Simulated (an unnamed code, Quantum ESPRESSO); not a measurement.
# ScF3: band edges in two programs

Wanted: the same band-edge quantities of ScF3 from two programs at one cell.

Program: Quantum ESPRESSO 7.5 and the unnamed code. Level of theory: DFT LDA, scalar-relativistic, plane waves, PseudoDojo norm-conserving pseudopotentials. Results are calculated unless marked as measured.

### Step 1. The structure

The structure is cubic, space group Pm-3m (No. 221). The conventional cell has a = 3.970 Å, b = 3.970 Å, c = 3.970 Å, α = 90.00°, β = 90.00°, γ = 90.00°. Nearest to Sc lie 6 F at 1.99 Å. Nearest to F lie 2 Sc at 1.99 Å. Farther neighbours and most contacts between anions are not listed.

### Step 2. Ground state, Quantum ESPRESSO

The self-consistent density of the unstrained cell, on which its band runs build.

Contents of scf.in:

```
&CONTROL
  calculation = 'scf'
  prefix      = 'x'
  outdir      = './tmp'
  pseudo_dir  = './pseudo'
  tprnfor     = .true.
  tstress     = .true.
/
&SYSTEM
  ibrav       = 0
  nat         = 4
  ntyp        = 2
  ecutwfc     = 84.0
  occupations = 'fixed'
  nbnd        = 18
/
&ELECTRONS
  conv_thr         = 1.0d-12
  mixing_beta      = 0.7
  electron_maxstep = 100
/
ATOMIC_SPECIES
 Sc     44.9559  Sc.upf
 F      18.9984  F.upf
CELL_PARAMETERS angstrom
     3.970288020    0.000000000    0.000000000
     0.000000000    3.970288020    0.000000000
     0.000000000    0.000000000    3.970288020
ATOMIC_POSITIONS crystal
 Sc     0.000000000   0.000000000   0.000000000
 F      0.500000000   0.000000000   0.000000000
 F      0.000000000   0.500000000   0.000000000
 F      0.000000000   0.000000000   0.500000000
K_POINTS automatic
 6 6 6 0 0 0
```

Launch:

```bash
$ OMP_NUM_THREADS=1 mpirun -n 4 pw.x -nk 4 -in scf.in > scf.out
```

The log of the run:

```text
Program PWSCF v.7.5

     This program is part of the open-source Quantum ESPRESSO suite
     for quantum simulation of materials; please cite
         "P. Giannozzi et al., J. Phys.:Condens. Matter 21 395502 (2009);
         "P. Giannozzi et al., J. Phys.:Condens. Matter 29 465901 (2017);
         "P. Giannozzi et al., J. Chem. Phys. 152 154105 (2020);
     in publications or presentations arising from this work. More details at

     Message from routine setup:
     using ibrav=0 with symmetry is DISCOURAGED, use correct ibrav instead

     G-vector sticks info
     --------------------
     sticks:   dense  smooth     PW     G-vecs:    dense   smooth      PW
     Sum        1489    1489    437                43819    43819    6931

     Using Slab Decomposition

     bravais-lattice index     =            0
     lattice parameter (alat)  =       7.5028  a.u.
     unit-cell volume          =     422.3404 (a.u.)^3
     number of atoms/cell      =            4
     number of atomic types    =            2
     number of electrons       =        32.00
     number of Kohn-Sham states=           18
     kinetic-energy cutoff     =      84.0000  Ry
     charge density cutoff     =     336.0000  Ry
     scf convergence threshold =      1.0E-12
     mixing beta               =       0.7000
     number of iterations used =            8  plain     mixing
     Exchange-correlation= SLA  PW   NOGX NOGC
                           (   1   4   0   0   0   0   0)

     celldm(1)=   7.502757  celldm(2)=   0.000000  celldm(3)=   0.000000
     celldm(4)=   0.000000  celldm(5)=   0.000000  celldm(6)=   0.000000

     crystal axes: (cart. coord. in units of alat)
               a(1) = (   1.000000   0.000000   0.000000 )
               a(2) = (   0.000000   1.000000   0.000000 )
               a(3) = (   0.000000   0.000000   1.000000 )

     reciprocal axes: (cart. coord. in units 2 pi/alat)
               b(1) = (  1.000000  0.000000  0.000000 )
               b(2) = (  0.000000  1.000000  0.000000 )
               b(3) = (  0.000000  0.000000  1.000000 )

     PseudoPot. # 1 for Sc read from file:
     ./pseudo/Sc.upf
     Pseudo is Norm-conserving + core correction, Zval = 11.0
     Using radial grid of 1622 points,  6 beta functions with:
                l(1) =   0
                l(2) =   0
                l(3) =   1
                l(4) =   1
                l(5) =   2
                l(6) =   2

     PseudoPot. # 2 for F  read from file:
     ./pseudo/F.upf
     Pseudo is Norm-conserving + core correction, Zval =  7.0
     Using radial grid of  824 points,  5 beta functions with:
                l(1) =   0
                l(2) =   0
                l(3) =   1
                l(4) =   1
                l(5) =   2

     atomic species   valence    mass     pseudopotential
     Sc               11.00    44.95590     Sc( 1.00)
     F                 7.00    18.99840     F ( 1.00)

     48 Sym. Ops., with inversion, found

   Cartesian axes

     site n.     atom                  positions (alat units)
         1        Sc     tau(   1) = (   0.0000000   0.0000000   0.0000000  )
         2        F      tau(   2) = (   0.5000000   0.0000000   0.0000000  )
         3        F      tau(   3) = (   0.0000000   0.5000000   0.0000000  )
         4        F      tau(   4) = (   0.0000000   0.0000000   0.5000000  )

     number of k points=    20
                       cart. coord. in units 2pi/alat
        k(    1) = (   0.0000000   0.0000000   0.0000000), wk =   0.0092593
        k(    2) = (   0.0000000   0.0000000   0.1666667), wk =   0.0555556
        k(    3) = (   0.0000000   0.0000000   0.3333333), wk =   0.0555556
        k(    4) = (   0.0000000   0.0000000  -0.5000000), wk =   0.0277778
        k(    5) = (   0.0000000   0.1666667   0.1666667), wk =   0.1111111
        k(    6) = (   0.0000000   0.1666667   0.3333333), wk =   0.2222222
        k(    7) = (   0.0000000   0.1666667  -0.5000000), wk =   0.1111111
        k(    8) = (   0.0000000   0.3333333   0.3333333), wk =   0.1111111
        k(    9) = (   0.0000000   0.3333333  -0.5000000), wk =   0.1111111
        k(   10) = (   0.0000000  -0.5000000  -0.5000000), wk =   0.0277778
        k(   11) = (   0.1666667   0.1666667   0.1666667), wk =   0.0740741
        k(   12) = (   0.1666667   0.1666667   0.3333333), wk =   0.2222222
        k(   13) = (   0.1666667   0.1666667  -0.5000000), wk =   0.1111111
        k(   14) = (   0.1666667   0.3333333   0.3333333), wk =   0.2222222
        k(   15) = (   0.1666667   0.3333333  -0.5000000), wk =   0.2222222
        k(   16) = (   0.1666667  -0.5000000  -0.5000000), wk =   0.0555556
        k(   17) = (   0.3333333   0.3333333   0.3333333), wk =   0.0740741
        k(   18) = (   0.3333333   0.3333333  -0.5000000), wk =   0.1111111
        k(   19) = (   0.3333333  -0.5000000  -0.5000000), wk =   0.0555556
        k(   20) = (  -0.5000000  -0.5000000  -0.5000000), wk =   0.0092593

     Dense  grid:    43819 G-vectors     FFT dimensions: (  45,  45,  45)

     Initial potential from superposition of free atoms

     starting charge      31.9977, renormalised to      32.0000
     Starting wfcs are   22 randomized atomic wfcs

     per-process dynamical memory:    36.1 Mb

     Self-consistent Calculation

     iteration #  1     ecut=    84.00 Ry     beta= 0.70
     Davidson diagonalization with overlap
     ethr =  1.00E-02,  avg # of iterations =  1.9

     total energy              =    -244.55921110 Ry
     estimated scf accuracy    <       0.59357621 Ry

     iteration #  2     ecut=    84.00 Ry     beta= 0.70
     Davidson diagonalization with overlap
     ethr =  1.85E-03,  avg # of iterations =  4.2

     total energy              =    -244.67959829 Ry
     estimated scf accuracy    <       0.78422626 Ry

     iteration #  3     ecut=    84.00 Ry     beta= 0.70
     Davidson diagonalization with overlap
     ethr =  1.85E-03,  avg # of iterations =  3.0

     total energy              =    -244.83602130 Ry
     estimated scf accuracy    <       0.00313512 Ry

     iteration #  4     ecut=    84.00 Ry     beta= 0.70
     Davidson diagonalization with overlap
     ethr =  9.80E-06,  avg # of iterations =  5.8

     total energy              =    -244.84400964 Ry
     estimated scf accuracy    <       0.01027661 Ry

     iteration #  5     ecut=    84.00 Ry     beta= 0.70
     Davidson diagonalization with overlap
     ethr =  9.80E-06,  avg # of iterations =  4.5

     total energy              =    -244.84576913 Ry
     estimated scf accuracy    <       0.00006875 Ry

     iteration #  6     ecut=    84.00 Ry     beta= 0.70
     Davidson diagonalization with overlap
     ethr =  2.15E-07,  avg # of iterations =  5.5

     total energy              =    -244.84581850 Ry
     estimated scf accuracy    <       0.00008263 Ry

     iteration #  7     ecut=    84.00 Ry     beta= 0.70
     Davidson diagonalization with overlap
     ethr =  2.15E-07,  avg # of iterations =  4.1

     total energy              =    -244.84584477 Ry
     estimated scf accuracy    <       0.00001527 Ry

     iteration #  8     ecut=    84.00 Ry     beta= 0.70
     Davidson diagonalization with overlap
     ethr =  4.77E-08,  avg # of iterations =  2.8

     total energy              =    -244.84584838 Ry
     estimated scf accuracy    <       0.00000004 Ry

     iteration #  9     ecut=    84.00 Ry     beta= 0.70
     Davidson diagonalization with overlap
     ethr =  1.27E-10,  avg # of iterations =  5.8

     total energy              =    -244.84584845 Ry
     estimated scf accuracy    <       0.00000021 Ry

     iteration # 10     ecut=    84.00 Ry     beta= 0.70
     Davidson diagonalization with overlap
     ethr =  1.27E-10,  avg # of iterations =  5.2

     total energy              =    -244.84584851 Ry
     estimated scf accuracy    <          4.1E-09 Ry

     iteration # 11     ecut=    84.00 Ry     beta= 0.70
     Davidson diagonalization with overlap
     ethr =  1.29E-11,  avg # of iterations =  3.1

     total energy              =    -244.84584851 Ry
     estimated scf accuracy    <          8.7E-11 Ry

     iteration # 12     ecut=    84.00 Ry     beta= 0.70
     Davidson diagonalization with overlap
     ethr =  2.71E-13,  avg # of iterations =  5.1

     total energy              =    -244.84584851 Ry
     estimated scf accuracy    <          9.2E-12 Ry

     iteration # 13     ecut=    84.00 Ry     beta= 0.70
     Davidson diagonalization with overlap
     ethr =  1.00E-13,  avg # of iterations =  2.6

     total energy              =    -244.84584851 Ry
     estimated scf accuracy    <          2.8E-12 Ry

     iteration # 14     ecut=    84.00 Ry     beta= 0.70
     Davidson diagonalization with overlap
     ethr =  1.00E-13,  avg # of iterations =  1.0

     End of self-consistent calculation

          k = 0.0000 0.0000 0.0000 (  5449 PWs)   bands (ev):

   -45.4953 -24.4964 -24.4964 -24.4964 -20.0173 -19.7374 -19.7374  -2.1132
    -2.1132  -2.1132  -0.9753  -0.9753  -0.9753  -0.9132  -0.9132  -0.9132
     6.0384   6.0384

          k = 0.0000 0.0000 0.1667 (  5502 PWs)   bands (ev):

   -45.4938 -24.6381 -24.4951 -24.4951 -19.9555 -19.7359 -19.5327  -2.4070
    -2.0812  -2.0812  -1.2182  -1.0969  -1.0969  -1.0093  -0.9300  -0.9300
     6.0495   6.2830

          k = 0.0000 0.0000 0.3333 (  5486 PWs)   bands (ev):

   -45.4908 -24.8889 -24.4924 -24.4924 -19.9231 -19.7327 -19.0515  -3.1429
    -1.9845  -1.9845  -1.5643  -1.3919  -1.3919  -1.0763  -0.9286  -0.9286
     6.0721   6.7696

          k = 0.0000 0.0000-0.5000 (  5478 PWs)   bands (ev):

   -45.4893 -25.0018 -24.4910 -24.4910 -19.9161 -19.7311 -18.8069  -3.5358
    -1.8838  -1.8838  -1.6736  -1.5862  -1.5862  -1.1093  -0.9266  -0.9266
     6.0834   7.0135

          k = 0.0000 0.1667 0.1667 (  5481 PWs)   bands (ev):

   -45.4923 -24.6382 -24.6350 -24.4937 -19.8801 -19.5817 -19.4946  -2.4123
    -2.3664  -2.0507  -1.5398  -1.1422  -1.1353  -1.1049  -1.0270  -0.8760
     6.2835   6.3037

          k = 0.0000 0.1667 0.3333 (  5483 PWs)   bands (ev):

   -45.4893 -24.8872 -24.6336 -24.4910 -19.8502 -19.5401 -19.0497  -3.1363
    -2.3402  -1.9798  -1.9576  -1.3910  -1.3322  -1.1115  -1.0584  -0.8211
     6.3149   6.7799

          k = 0.0000 0.1667-0.5000 (  5478 PWs)   bands (ev):

   -45.4878 -25.0001 -24.6321 -24.4896 -19.8444 -19.5371 -18.8054  -3.5324
    -2.2692  -2.1853  -1.8590  -1.5801  -1.4083  -1.1070  -1.0582  -0.8179
     6.3260   7.0237

          k = 0.0000 0.3333 0.3333 (  5492 PWs)   bands (ev):

   -45.4863 -24.8852 -24.8826 -24.4883 -19.8260 -19.0701 -19.0282  -3.1296
    -3.1098  -2.4702  -1.8733  -1.4273  -1.3154  -1.2972  -1.2951  -0.5631
     6.7899   6.8106

          k = 0.0000 0.3333-0.5000 (  5480 PWs)   bands (ev):

[...]
6.8107   7.0443

          k = 0.0000-0.5000-0.5000 (  5472 PWs)   bands (ev):

[...]
7.0548   7.0548

          k = 0.1667 0.1667 0.1667 (  5497 PWs)   bands (ev):

[...]
6.4922   6.5256

          k = 0.1667 0.1667 0.3333 (  5477 PWs)   bands (ev):

[...]
6.5336   6.9543

          k = 0.1667 0.1667-0.5000 (  5500 PWs)   bands (ev):

[...]
6.5449   7.1843

          k = 0.1667 0.3333 0.3333 (  5485 PWs)   bands (ev):

[...]
6.9716   6.9971

          k = 0.1667 0.3333-0.5000 (  5500 PWs)   bands (ev):

[...]
6.9950   7.2160

          k = 0.1667-0.5000-0.5000 (  5468 PWs)   bands (ev):

[...]
7.2270   7.2270

          k = 0.3333 0.3333 0.3333 (  5514 PWs)   bands (ev):

   -45.4818 -24.8814 -24.8777 -24.8777 -19.0951 -19.0239 -19.0239  -3.1118
    -3.0922  -3.0922  -2.4813  -2.3940  -2.3940  -0.6019  -0.6019  -0.5197
     7.3488   7.3903

          k = 0.3333 0.3333-0.5000 (  5522 PWs)   bands (ev):

   -45.4803 -24.9914 -24.8785 -24.8761 -19.0698 -19.0225 -18.7982  -3.5165
    -3.0936  -3.0828  -2.6359  -2.5651  -2.4104  -0.5735  -0.5176  -0.4520
     7.3873   7.5685

          k = 0.3333-0.5000-0.5000 (  5524 PWs)   bands (ev):

   -45.4788 -24.9897 -24.9897 -24.8757 -19.0447 -18.7968 -18.7968  -3.5298
    -3.4964  -3.0786  -2.7773  -2.5863  -2.5863  -0.4836  -0.4836  -0.3602
     7.5951   7.5952

          k =-0.5000-0.5000-0.5000 (  5520 PWs)   bands (ev):

   -45.4773 -24.9880 -24.9880 -24.9880 -18.7954 -18.7954 -18.7954  -3.5407
    -3.4945  -3.4945  -2.7625  -2.7625  -2.7625  -0.3589  -0.3589  -0.3589
     7.7913   7.7913

     highest occupied, lowest unoccupied level (ev):    -0.3589    6.0384

!    total energy              =    -244.84584851 Ry
     estimated scf accuracy    <          5.5E-13 Ry

     The total energy is the sum of the following terms:
     one-electron contribution =    -157.25487270 Ry
     hartree contribution      =      91.01459134 Ry
     xc contribution           =     -48.52301477 Ry
     ewald contribution        =    -130.08255238 Ry

     convergence has been achieved in  14 iterations

     Forces acting on atoms (cartesian axes, Ry/au):

     atom    1 type  1   force =     0.00000000    0.00000000    0.00000000
     atom    2 type  2   force =     0.00000000    0.00000000    0.00000000
     atom    3 type  2   force =     0.00000000    0.00000000    0.00000000
     atom    4 type  2   force =     0.00000000    0.00000000    0.00000000

     Total force =     0.000000     Total SCF correction =     0.000000

     Computing stress (Cartesian axis) and pressure

          total   stress  (Ry/bohr**3)                   (kbar)     P=       -0.11
  -0.00000076   0.00000000   0.00000000           -0.11        0.00        0.00
   0.00000000  -0.00000076   0.00000000            0.00       -0.11        0.00
   0.00000000   0.00000000  -0.00000076            0.00        0.00       -0.11

     Writing all to output data dir ./tmp/x.save/ :
     XML data file, charge density, pseudopotentials, collected wavefunctions

   JOB DONE.
```

Wall time 13 s (4 MPI ranks of Intel Xeon Platinum 8559C (Emerald Rapids), shared host); peak memory 0.1 GiB; 53 s of CPU time.

Numbers from this step:

* free energy: -3331.2975 eV
* energy per atom: -832.8244 eV
* volume per atom: 15.65 Å³
* pressure: -0.01100 GPa
* gap on the ground-state mesh: 6.397 eV

At this level the gap is 6.40 eV on the k-mesh of the self-consistent run, which can miss the band edges.

(Continued in part 2 of 4.)

[Launcher and loader lines and one remark on files are left out of these logs.]

[Logs are printed without paths, hosts, clocks, repeated set-up lines and the standing remarks that a program may print on its own settings, such as how far it seeks lower states.]

[Hosts, paths, dates, database ids (printed as entryN), source tags and the programs' standing remarks are cut or masked in the printed files.]
